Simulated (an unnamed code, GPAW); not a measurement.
**Accuracy in the optics of PtI2 (model structure)**

Aim: to see which settings the spectrum of PtI2 (model structure) depends on. The cell was made here by substitution or stacking, whether or not such a phase is known. The cell is first relaxed with the unnamed code.

Program: GPAW 26.7.0. Level of theory: DFT, PBE, plane-wave PAW (GPAW data sets), scalar-relativistic, RPA, optical limit. Results are calculated unless marked as measured.

## Step 1: The starting structure

The cell holds 3 atoms: 1 Pt and 2 I. Cell: a = 3.997 Å, b = 3.997 Å, c = 30.520 Å, α = 90.0°, β = 90.0°, γ = 60.0°. All Ni replaced by Pt in a single layer of NiI2. Vacuum lies along c. The height across the vacuum is the one that the program set for its solve, not the one typed.

## Step 2: Relaxation

Spectra hang on bond lengths, so the cell is first brought to its minimum.

This step: DFT, PBE, plane-wave PAW, default files, scalar-relativistic, relaxation (unnamed code).

input.yaml reads:

```yaml
crystal:
  lattice:
    - [3.996561191, -2.9e-09, 0.0]
    - [1.998280598, 3.4611235177, 0.0]
    - [0.0, 0.0, 19.27233333]
  atoms:
    - { symbol: Pt, position: [0.0, 0.0, 0.5] }
    - { symbol: I, position: [0.3333333333, 0.3333333333, 0.587178] }
    - { symbol: I, position: [0.6666666667, 0.6666666667, 0.412822] }
  periodic: [true, true, false]
kpoints:
  mp_grid: { grid: [7, 7, 1] }
scf:
  occupations: { method: fermi_dirac, width: 0.05 }
hamiltonian:
  xc: pbe
output:
  forces: true
  stress: true
  write_density: true
  write_potential: true
  elf: true
  volumetric_format: npy
relax:
  f_tol: 0.02
  max_steps: 50
  cell: {}
```

The run is started by

```sh
> dft run input.yaml --threads 1 --pin off --max-ram 4096MiB --backend cpu --events-out ev --progress --plain --runs-dir out
```

Numbers of over 12 decimals in the logs are rounded to 6 here.

What it wrote:

```text
[...]
F+E_penalty+E_count = -27548.49549969 eV   max|allowed force component| = 6.518e-3 eV/Å   (the final SCF, on the basis selected at the relaxed cell)
  cell:  # Å, volume = 432.9536 Å³
    - [4.047246, -2.930069571542162e-9, 0]
    - [2.023623, 3.505018, 0]
    - [0, 0, 30.520494]
  atoms:
    - { symbol: Pt, position: [0, 0, 0.315728] }
    - { symbol: I, position: [0.333333, 0.333333, 0.366591] }
    - { symbol: I, position: [0.666667, 0.666667, 0.264864] }
[key lines of the parts left out:]
SCF converged after 8 iterations
Free energy (F): -27548.495500 eV
Fermi energy:    -4.515041 eV
P = ½ c Tr σ = 0.0390 N/m
```

Run time: 40 s. Hardware: 1 thread of Arm Neoverse V2, shared host; peak memory 0.6 GiB.

With the open boundary the program solves in a cell lengthened to 30.5 Å along the normal; volumes below are of that cell.

Step by step:

```
step  energy less that of the first step (eV)  largest force component (eV/Å)  volume (Å³)
   1                                   0.0000                          0.6446       422.18
   2                                  -0.0235                          0.6293       426.79
   3                                  -0.0727                          0.0589       428.94
   4                                  -0.0739                          0.0072       431.00
   5                                  -0.0741                          0.0066       432.95
  6*                                  -0.0745                          0.0065       432.95
```

Relaxation steps marked * repeat the geometry before them on a plane-wave basis chosen anew for their cell, so energy and pressure can jump there.

The run keeps the 12 symmetry operations that it works with, so distortions that break them were not tested.

```
cell as run  before  after  change
      a (Å)   3.997  4.047  +1.3 %
      b (Å)   3.997  4.047  +1.3 %
```

The atoms that moved most (Å, along periodic axes as changes of fractional coordinates times the final cell, across vacuum about the mean position):

```
atom     dx     dy      dz  length
  I3  0.000  0.000   0.128   0.128
  I2  0.000  0.000  -0.128   0.128
```

The relaxed structure:

```cif
data_structure
_symmetry_space_group_name_H-M 'P 1'
_symmetry_Int_Tables_number 1
_cell_length_a 4.0472
_cell_length_b 4.0472
_cell_length_c 30.5205
_cell_angle_alpha 90.000
_cell_angle_beta 90.000
_cell_angle_gamma 60.000
_cell_volume 432.95
loop_
_atom_site_label
_atom_site_type_symbol
_atom_site_fract_x
_atom_site_fract_y
_atom_site_fract_z
_atom_site_occupancy
Pt1 Pt 0.00000 0.00000 0.31573 1
I2 I 0.33333 0.33333 0.36659 1
I3 I 0.66667 0.66667 0.26486 1
```

The relaxation ends with a largest force component of 0.0065 eV/Å.

## Step 3: Ground state

First the ground state: is it a metal or has it a gap?

This step: DFT, PBE, plane-wave PAW (GPAW data sets), scalar-relativistic, ground state (GPAW 26.7.0).

The cell differs from the one that the last finished run ended in (c 30.520 → 19.272 Å).

gs.py reads:

```python
from ase import Atoms
from ase.dft.bandgap import bandgap
from gpaw import GPAW, PW, FermiDirac

atoms = Atoms(['Pt', 'I', 'I'],
              cell=[[4.047245657715, -0.000000002922, 0.000000000000],
                    [2.023622831388, 3.505017553476, 0.000000000000],
                    [0.000000000000, 0.000000000000, 19.272333330000]],
              scaled_positions=[[1.000000000000, 1.000000000000, 0.500000000000],
                                [0.333333333333, 0.333333333333, 0.580549546300],
                                [0.666666666667, 0.666666666667, 0.419450453700]],
              pbc=[True, True, False])
atoms.calc = GPAW(mode=PW(450), xc='PBE', kpts={'size': (6, 6, 1), 'gamma': True},
                  occupations=FermiDirac(0.05), maxiter=150, txt='gs.txt')
print('energy (eV)', atoms.get_potential_energy())
print('Fermi level (eV)', atoms.calc.get_fermi_level())
print('valence electrons', atoms.calc.get_number_of_electrons())
print('gap (eV)', bandgap(atoms.calc, output=None)[0])
print('direct gap (eV)', bandgap(atoms.calc, direct=True, output=None)[0])
atoms.calc.write('gs.gpw')
```

The run is started by

```sh
> OMP_NUM_THREADS=1 python gs.py
```

What it wrote:

```text
__  _  _
 | _ |_)|_||  |
 |__||  | ||/\| - 26.7.0

Versions:
  Python: 3.12.14
  ASE:    3.29.0
  Numpy:  2.5.5
  Scipy:  1.18.1
  Libxc:  7.0.0

Input parameters:
  mode=PW(ecut=450.000000),
  kpts=MonkhorstPack(size=(6, 6, 1), gamma=True),
  maxiter=150,
  occupations=Occupations(name='fermi-dirac', width=0.05, fixmagmom=False),
  xc=XC(name='PBE')

Diagonalizing LCAO Hamiltonian
Converting LCAO to pw mode

       I
[...]
|          0 |       -53.509 |     2.000 |
|        ... |               |           |
|          6 |        -5.843 |     2.000 |
|          7 |        -5.843 |     2.000 |
[...]
|         18 |         3.074 |     0.000 |
|         19 |         3.282 |     0.000 |

No gap
No difference between direct/indirect transitions
vacuum-level: 3.519  # V

--- standard output ---
energy (eV) -9.051260
Fermi level (eV) -1.091827
valence electrons 30.0
gap (eV) 0.0
direct gap (eV) 0.0
[key lines of the parts left out:]
Converged in 15 steps
Free energy:      -9.066736
dipole moment: (-20.433105, -11.797059, 0.000172)  # |e|*Ang
```

Numbers from this step:

- energy: -9.051 eV
- Fermi energy: -1.092 eV
- electrons: 30

There are states at the Fermi level within the smearing, so the occupations stay smeared and the carriers get a Drude term.

## Step 4: Bands for the response

The response needs many more empty bands than the density does.

This step: DFT, PBE, plane-wave PAW (GPAW data sets), scalar-relativistic, bands at fixed density (GPAW 26.7.0).

nscf.py reads:

```python
from ase.dft.bandgap import bandgap
from gpaw import GPAW, FermiDirac

calc = GPAW('gs.gpw').fixed_density(kpts={'size': (24, 24, 1), 'gamma': True}, nbands=63, convergence={'bands': 57},
                                    occupations=FermiDirac(0.05), txt='nscf.txt')
print('gap (eV)', bandgap(calc, output=None)[0])
print('direct gap (eV)', bandgap(calc, direct=True, output=None)[0])
print('top band over the Fermi level (eV)', min(calc.get_eigenvalues(kpt=k)[56] for k in range(len(calc.get_ibz_k_points()))) - calc.get_fermi_level())
calc.write('full.gpw', mode='all')
```

The run is started by

```sh
> OMP_NUM_THREADS=1 python nscf.py
```

What it wrote:

```text
Diagonalizing LCAO Hamiltonian
Converting LCAO to pw mode
convergence criteria:
- Maximum integral of absolute [eigenst]ate change: 4e-08 eV^2 / valence electron
maximum number of iterations: 150

SCF iterations
|iter     |      energy | eigst |  dens |
|iter:   1||             | +3.51 |       |
|iter:   2||             | +2.09 |       |
|iter:   3||             | +1.11 |       |
[...]
|iter:  12||             | -6.37 |       |
|iter:  13||             | -6.95 |       |
|iter:  14||             | -7.50c|       |
SCF steps: 14
  __  _  _
 | _ |_)|_||  |
 |__||  | ||/\| - 26.7.0

Versions:
  Python: 3.12.14
  ASE:    3.29.0
  Numpy:  2.5.5
  Scipy:  1.18.1
  Libxc:  7.0.0

Input parameters:
  mode=PW(ecut=450.000000),
  convergence={'bands': 57},
  gpts=array([20, 20, 96]),
  kpts=MonkhorstPack(size=(24, 24, 1), gamma=True),
  maxiter=150,
  nbands=63,
  occupations=Occupations(name='fermi-dirac', width=0.05, fixmagmom=False),
  parallel={},
  xc=XC(name='PBE')

--- standard output ---
gap (eV) 0.0
direct gap (eV) 0.0
top band over the Fermi level (eV) 17.296767
```

## Step 5: Dielectric function, RPA

Transitions between filled and empty bands, summed over the zone, give the optical response, so mesh, band count and broadening shape it.

The induced potential is part of this response.

This step: DFT, PBE, plane-wave PAW (GPAW data sets), scalar-relativistic, RPA, optical limit (GPAW 26.7.0).

df.py reads:

```python
from gpaw.response.df import DielectricFunction

df = DielectricFunction('full.gpw', frequencies={'type': 'nonlinear', 'domega0': 0.03, 'omega2': 8},
                        ecut=50,
                        eta=0.05,
                        nbands=57,
                        truncation='2D',
                        rate=0.03,
                        txt='df.txt')
for direction in ['x', 'z']:
    df.get_polarizability(xc='RPA', direction=direction, filename=f'df_{direction}.csv')
```

The run is started by

```sh
> OMP_NUM_THREADS=1 python df.py
```

What it wrote:

```text
Using integrator: PointIntegrator
NonLinearFrequencyDescriptor(from 0.000 to 71.584 eV, 508 points)
Nonperiodic BCs:  [False False  True]
Using integrator: PointIntegrator
NonLinearFrequencyDescriptor(from 0.000 to 71.584 eV, 508 points)
Nonperiodic BCs:  [False False  True]
Using integrator: PointIntegrator

Calculating chi0 body with:
    Ground state adapter containing:
    Number of spins: 1
    Number of kpoints: 576
    Number of irreducible kpoints: 61
    Number of completely occupied states: 14
    Number of partially occupied states: 16

[...]
Integral kind: spectral function wings

Calculating drude chi0 with:
    Number of frequency points:508
    Plasma frequency decay rate: 0.03 eV

    Ground state adapter containing:
    Number of spins: 1
    Number of kpoints: 576
    Number of irreducible kpoints: 61
    Number of completely occupied states: 14
    Number of partially occupied states: 16

Symmetries of q_c:
    Direct symmetries (Uq -> q): 12
    Indirect symmetries (TUq -> q): 0
In total 12 allowed symmetries.

61 groups of equivalent kpoints. 89.409722% reduction.

Integral kind: intraband
Plasma frequency:
[[2.21+0.j 0.  +0.j 0.  +0.j]
 [0.  +0.j 2.21+0.j 0.  -0.j]
 [0.  +0.j 0.  -0.j 0.05+0.j]]
```

The absorbance of the free sheet, E ∥ x has structure finer than the step of the table below, so its rows give means over 0.5 eV, whole bins alone (the curve runs from 0.305 to 17.3 eV). Peaks (eV: height): 0.37: 16.5, 4.98: 16.3, 7.15: 9.46, 9.09: 10.2, 10.10: 10.6, 10.95: 10.3, 14.22: 6.76.

Sum at mesh points, not converged in k. Absorbance of the free sheet, E ∥ x against photon energy; means over each step:

```
photon energy (eV)  absorbance of the free sheet, E ∥ x (%)
               1.0                                    0.872
               1.5                                     1.00
               2.0                                     4.44
               2.5                                     5.31
               3.0                                     3.88
               3.5                                     5.06
               4.0                                     1.69
               4.5                                     9.92
               5.0                                     15.5
               5.5                                     8.03
               6.0                                     5.93
               6.5                                     6.57
               7.0                                     8.06
               7.5                                     7.35
               8.0                                     6.30
               8.5                                     5.96
               9.0                                     8.69
               9.5                                     8.13
              10.0                                     9.47
              10.5                                     8.31
              11.0                                     9.14
              11.5                                     7.26
              12.0                                     6.53
              12.5                                     6.49
              13.0                                     5.10
              13.5                                     4.47
              14.0                                     5.63
              14.5                                     5.85
              15.0                                     4.82
              15.5                                     4.23
              16.0                                     3.97
              16.5                                     4.02
              17.0                                     4.07
```

## Step 6: Coarser mesh, 12×12×1

A change of the response mesh tests the sum over the zone.

This step: DFT, PBE, plane-wave PAW (GPAW data sets), scalar-relativistic, bands at fixed density (GPAW 26.7.0).

Changes to nscf.py since step 4:

```diff
@@ -3,3 +3,3 @@
 
-calc = GPAW('gs.gpw').fixed_density(kpts={'size': (24, 24, 1), 'gamma': True}, nbands=63, convergence={'bands': 57},
+calc = GPAW('gs.gpw').fixed_density(kpts={'size': (12, 12, 1), 'gamma': True}, nbands=63, convergence={'bands': 57},
                                     occupations=FermiDirac(0.05), txt='nscf.txt')
```

The run is started by

```sh
> OMP_NUM_THREADS=1 python nscf.py
```

What it wrote:

```text
Diagonalizing LCAO Hamiltonian
Converting LCAO to pw mode
convergence criteria:
- Maximum integral of absolute [eigenst]ate change: 4e-08 eV^2 / valence electron
maximum number of iterations: 150

SCF iterations
|iter     |      energy | eigst |  dens |
|iter:   1||             | +3.51 |       |
|iter:   2||             | +2.09 |       |
|iter:   3||             | +1.11 |       |
[...]
|iter:  13||             | -6.79 |       |
|iter:  14||             | -7.39 |       |
|iter:  15||             | -7.72c|       |
SCF steps: 15
  __  _  _
 | _ |_)|_||  |
 |__||  | ||/\| - 26.7.0

Versions:
  Python: 3.12.14
  ASE:    3.29.0
  Numpy:  2.5.5
  Scipy:  1.18.1
  Libxc:  7.0.0

Input parameters:
  mode=PW(ecut=450.000000),
  convergence={'bands': 57},
  gpts=array([20, 20, 96]),
  kpts=MonkhorstPack(size=(12, 12, 1), gamma=True),
  maxiter=150,
  nbands=63,
  occupations=Occupations(name='fermi-dirac', width=0.05, fixmagmom=False),
  parallel={},
  xc=XC(name='PBE')

--- standard output ---
gap (eV) 0.0
direct gap (eV) 0.0
top band over the Fermi level (eV) 17.300743
```

(Part 1 of 2 ends here.)

[Machine, clock and banner lines and Python warnings are left out of the logs.]

[Logs are printed without paths, hosts, clocks, repeated set-up lines and the standing remarks that a program may print on its own settings, such as how far it seeks lower states.]

[Hosts, paths, dates, database ids (printed as entryN), source tags and the programs' standing remarks are cut or masked in the printed files.]
